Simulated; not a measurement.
# Phonon-limited resistivity of CaSi2 (P-3m1), part 3 of 5

Each step names its level of theory.

So far. Step 3 (Relaxing cell and atoms): The largest force is now 1.0e-4 eV/Å and the largest stress component 0.018 GPa. Step 4 (Relaxing tightly for phonons): The largest force is now 7.9e-4 eV/Å and the largest stress component 0.0071 GPa, small enough for phonons.

## (5) Lattice stability: q 2×2×2, k 6×6×4

Level of this step: DFT PBEsol, scalar-relativistic, plane waves, PAW.

Couplings are defined for a stable lattice alone, so phonons come first.

The input, input.yaml:

```yaml
crystal:
  lattice:
    - [3.8759938627, 0.0, 0.0]
    - [-1.9379969313, 3.35670915, 0.0]
    - [0.0, 0.0, 4.7926089895]
  atoms:
    - { symbol: Ca, position: [0.0, 0.0, 0.0] }
    - { symbol: Si, position: [0.3333333333, 0.6666666667, 0.4149587504] }
    - { symbol: Si, position: [0.6666666667, 0.3333333333, 0.5850412496] }
kpoints:
  mp_grid: { grid: [6, 6, 4] }
hamiltonian:
  xc: pbesol
scf:
  occupations: { method: methfessel_paxton, width: 0.2 }
output:
  eigenvalues: true
phonons:
  method: dfpt
  qmesh: [2, 2, 2]
  temperatures: { t_max: 1000, t_step: 50 }
  qpath:
    path:
      - [[0.0, 0.0, 0.0], [0.5, 0.0, 0.0], [0.33333333, 0.33333333, 0.0], [0.0, 0.0, 0.0], [0.0, 0.0, 0.5], [0.5, 0.0, 0.5], [0.33333333, 0.33333333, 0.5], [0.0, 0.0, 0.5]]
      - [[0.5, 0.0, 0.5], [0.5, 0.0, 0.0]]
      - [[0.33333333, 0.33333333, 0.5], [0.33333333, 0.33333333, 0.0]]
    npoints: 10
```

Command:

```
$ dft run input.yaml --threads 4 --pin off --max-ram 10240MiB --backend cpu --events-out ev --progress --plain --runs-dir out
```

Numbers of over 12 decimals in the logs are rounded to 6 here.

Output:

```text
Warning: phonons: the dynamical matrix that this run interpolates holds no multipole term above the dipole-dipole one, and a site of this crystal is no centre of inversion, so its interpolated transverse optical and acoustic branches and sound speeds can stay off near Gamma, and the density of states and the thermodynamics with them. What a run solves at a wave vector of phonons.qpoints, Gamma apart, where the deck admits one, is free of this, and under fd what a larger phonons.supercell samples
[...]
Crystal: 3 atoms, lattice volume = 62.355 Å³
Basis set: ecut = 420 eV, 1241 PW (Γ), exchange–correlation on 54×54×72 points (8 copies of the dense FFT grid, shifted against one another)
Bands: 13, of which v1, the nominal top of the filled ones, is band 9 counted from 1 (8 counted from 0)
Symmetry: 12 space group operations
k-points: 24 of 144
[...]
SCF iter   1: F=—  HF=-3037.943942 eV  |F-HF|=—  |Δ(HF+E_count)|=         —  Δρ=4.66e-3  dr2=1.62e-2  ethr=1.77e-3  ⟨swp⟩=6.3  Hψ=2063  notcnv=0
[...]
SCF iter   9: F=-3037.939577 eV  HF=-3037.939577 eV  |F-HF|=9.09e-13  |Δ(HF+E_count)|=  2.73e-12  S|Δr|=    0.00e0  Δρ=2.13e-8  dr2=2.13e-13  ethr=1.00e-12  ⟨swp⟩=5.2  Hψ=1221  notcnv=0
SCF 1 converged in 9 iterations: F = -3037.939577 eV  dr2 = 2.13e-13
[...]
SCF iter   1: F=—  HF=-3037.939578 eV  |F-HF|=—  |Δ(HF+E_count)|=         —  Δρ=3.16e-7  dr2=4.16e-11  ethr=1.59e-7  ⟨swp⟩=3.1  Hψ=3018  notcnv=0
eigensolver tolerance schedule: the retry pair's looser diagonalisation over-reported the residual by 687229.22 of it (diagonalisation noise at an unbounded share of the residual, at the tolerance the schedule requests for it); recorded, not acted on — ethr = c·dr2/N_el stays at c = 1.0e-1
[...]
SCF iter   2: F=—  HF=-3037.939577 eV  |F-HF|=—  |Δ(HF+E_count)|=   1.37e-6  S|Δr|=    0.00e0  Δρ=2.15e-7  dr2=2.87e-11  ethr=1.00e-12  ⟨swp⟩=3.2  Hψ=753  notcnv=0
SCF iter   3: F=-3037.939577 eV  HF=-3037.939577 eV  |F-HF|=4.55e-12  |Δ(HF+E_count)|=  8.64e-12  S|Δr|=    0.00e0  Δρ=1.21e-7  dr2=6.45e-12  ethr=1.00e-12  ⟨swp⟩=1.3  Hψ=841  notcnv=0
SCF 2 converged in 3 iterations: F = -3037.939577 eV  dr2 = 6.45e-12
phonons: the bands overlap, so this run is a metal and interpolates without the dipole-dipole term. If the crystal is really an insulator or semiconductor, its LO-TO splitting is missing
NSCF: frozen V_eff on 24 k-points
WARN: eigensolver did not converge in 2 slots of this pass, the one above among them; of largest residual over every band (k=3): 1 band(s) unlocked (lowest unlocked band 12, counted from 0; max residual 9.88e-4 eV among the unlocked bands, 9.88e-4 eV over every band); of lowest unlocked band (k=3): band 12
[...]
DFPT response loops at q = (0, 0, 0) (fractional): preconditioner auto → Kerker (q_TF=auto, 2.218 Å⁻¹) (partly filled bands, converged f_vac=0.000); β = 1.00, the filter's whole step (`scf.mixing.beta` (0.50) is not read by the response loops under this deck's `scf.mixing.preconditioner`; to damp them name `kerker` or `kerker_dos`, under which they read `scf.mixing.beta`, and type it under 1.00, their step now; both keys bind the ground state too); Broyden in place of MSR1
[...]
SCF converged after 9 iterations
Stability not checked: this state was not tested for a lower state beside it, because cold or Methfessel-Paxton smearing, or corrected tetrahedra, fill the levels in a way that the test cannot read (fill_not_monotonic; see scf.lower_state_search)
Free energy (F): -3037.939577 eV
[...]
Internal energy: -3037.934270 eV  (E = F + TS)
E sigma→0 (E₀):  -3037.938250 eV
Entropy (-TS):   -0.005307 eV (-1.769 meV/atom)
Fermi energy:    8.170212 eV
[...]
--- Band table (eV; the first three rows and the last of 24) ---
  k-point 0: bands = [... 5 lower, 4.2783, 6.2965, 6.5746, 6.5746, 9.4083, 10.2776, 10.2776, 11.5563]
  k-point 1: bands = [... 5 lower, 2.9886, 6.7311, 6.7311, 8.0639, 9.4837, 9.4837, 9.5526, 11.1491]
  k-point 2: bands = [... 5 lower, 2.1861, 6.9240, 6.9240, 9.0147, 9.0147, 9.6795, 10.3314, 10.4931]
  k-point 23: bands = [... 5 lower, -0.0534, 3.3403, 5.6420, 5.6420, 9.0240, 11.4720, 11.4720, 12.5437]
--- Phonons (Γ-DFPT): 4 representative perturbations + reference (Σ response iterations 12) ---
  ASR residual: 1.402e-5 → 0.000e0 eV/Å²; symmetrization residual: 3.959e-6 eV/Å²
  ASR residual per site (eV/Å²): 1.40e-5 1.26e-5 1.26e-5
  Γ frequencies (cm⁻¹): 0.00 0.00 0.00 187.48 187.48 219.63 266.56 432.16 432.16
--- Phonons (arbitrary-q DFPT): 4 irreducible q on the 2×2×2 mesh ---
  q = [0.0000, 0.0000, 0.0000] (star 1, of the zone-centre solve; hermiticity 7.61e-7, symmetrization 1.43e-11): -0.00 0.00 0.00 187.48 187.48 219.63 266.56 432.16 432.16
  q = [0.0000, 0.0000, -0.5000] (star 1, 4 solved perturbations in 142 linear systems a pass and spin channel, the states on 47 of 144 k-point pairs; hermiticity 1.05e-6, symmetrization 8.94e-10): 126.17 126.17 134.09 134.09 137.90 167.34 284.72 438.63 438.63
  q = [0.0000, -0.5000, 0.0000] (star 3, 6 solved perturbations on 47 of 144 k-point pairs; hermiticity 7.47e-7, symmetrization 9.07e-11): 123.79 150.35 152.57 157.64 177.95 242.97 374.70 374.80 422.27
[...]
sum rule: each row above includes the acoustic sum rule's correction from the zone centre's row sums; it moved no ω² by more than (0.35 cm⁻¹)²
  mesh force constants: q→R imaginary residual 1.55e-17; ASR residual 1.402e-5 → 0.000e0 eV/Å²; symmetrization residual 3.553e-15 eV/Å²
  interpolated dispersion: 93 rows × 9 modes
  density of states and harmonic sums: on the 18×18×14 q-mesh, interpolated from the force constants of a 2×2×2 supercell (no non-analytic term)
  largest difference from the sums on the solved wave vectors: F 7.84e-2 eV, S 1.11e-4 and C_V 3.23e-5 eV/K
  zero-point energy: 0.129963 eV/cell   skipped modes (ω ≤ 0): 3   left out of the sums: 7.35e-5 of the cell's modes: C_V's classical limit lies that fraction below 3 k_B per atom; for a crystal, a wire or a layer, F and S can be off by more, and a phonons.interpolated_qmesh denser along its periods is the remedy for the sampling
```

It took 19 s on 4 threads of Arm Neoverse V1, shared host; peak memory 0.53 GiB.

The column dr2 measures how far the density is from self-consistency, as an energy; F and HF (Harris–Foulkes) agree once it is small.

This step gave:

```yaml
zero_point_energy: 0.1300 eV/cell
share_of_imaginary_modes_in_the_plain_interpolation_between_solved_wavevectors: 0
highest_frequency_solved_or_plainly_interpolated: 438.6 cm⁻¹
debye_temperature_second_moment: 485 K
```

Solved on the 2×2×2 mesh alone; all other wavevectors are interpolated. Phonon branches along the path, in cm⁻¹:

```
    point  branch 1  branch 2  branch 3  branch 4  branch 5  branch 6  branch 7  branch 8  branch 9
        Γ         0         0         0       188       188       220       267       432       432
  halfway        92        92       153       167       180       205       308       422       428
        M       124       150       153       158       178       243       375       375       422
  halfway       113       122       130       204       211       240       368       374       421
        K       102       118       118       230       230       241       365       365       420
  halfway        72       140       149       164       181       215       315       418       426
        Γ         0         0         0       188       188       220       267       432       432
  halfway        70        70        84       172       172       200       277       435       435
        A       126       126       134       134       138       167       285       439       439
  halfway        79        96       120       181       197       211       302       421       429
        L        93        93       163       188       206       220       362       374       419
  halfway       113       130       161       180       209       209       361       373       418
        H       142       160       160       184       184       204       366       366       416
  halfway        77       104       147       158       210       212       310       415       427
        A       126       126       134       134       138       167       285       439       439
jump to L        93        93       163       188       206       220       362       374       419
  halfway       113       120       139       191       193       231       369       374       420
        M       124       150       153       158       178       243       375       375       422
jump to H       142       160       160       184       184       204       366       366       416
  halfway       119       133       133       213       213       226       366       366       418
        K       102       118       118       230       230       241       365       365       420
```

The phonon branches as a text plot (rows in cm⁻¹):

```
    429 |**********   *******************       *******  ***
    411 |    **    ***  *             ** ******* **    **   *****
    393 |      *      **                *       *
    375 |       **** *                   *******       *******
    356 |      *   ****                  ***** *       *      ***
    338 |     *        *                *       *
    320 |    *          *             **         *
    302 |   *            *           *            **
    283 | **              **    *****               ***
    265 |*                  ****
    247 |      **** *                                     **    *
    228 |          *****                 *      *      ***    ***
    210 |**** *   **  * ********     *********** ***   *    ***
    192 |*** **  *     *   **** *   **** **  ****      **** **
    174 | *******       ****   *******     *** **   ***   **
    155 |   *  **       **       * **    *********** * *   **
    137 |    *** **   ***         **   **   *****  **** *******
    119 |     *********  **      ******    **  * *   ** ** *  ***
    101 |  ***     ****         **  ********    * **** **      **
     82 |              ** **    *   ***          ** *
     64 | **             * *   *                   *
     46 | *               * *
     27 |*                 ** *
      9 |                   **
         Γ      M   K        Γ    A      L    H      A|L  M|H   K
```

Lowest modes at the softest wavevector of the mesh. The modes at q = (0.500, 0.000, 0.500) (shares of kinetic energy by element, %):

```
mode  frequency (cm⁻¹)  Ca %  Si %
   1              92.8    55    45
   2              93.0    49    51
   3             162.6    87    13
   4             188.4     0   100
   5             206.0    51    49
   6             220.5    55    45
```

Displacements in mode 1 (92.8 cm⁻¹), the largest set to 1, in the home cell:
```
Ca1 0.33 0.19 1.00
Si2 0.29 0.17 0.73
Si3 0.29 0.17 0.73
```

Displacements in mode 3 (162.6 cm⁻¹), the largest set to 1, in the home cell:
```
Ca1  1.00  0.58 -0.92
Si2 -0.03 -0.02  0.48
Si3 -0.03 -0.02  0.48
```

Among the solved wavevectors the lowest mode, translations apart, is 92.8 cm⁻¹, so these are real on this k mesh.

(Part 3 of 5 ends here.)

[Logs are printed without paths, hosts, clocks, repeated set-up lines and the standing remarks that a program may print on its own settings, such as how far it seeks lower states.]

[Hosts, paths, dates, database ids (printed as entryN), source tags and the programs' standing remarks are cut or masked in the printed files.]
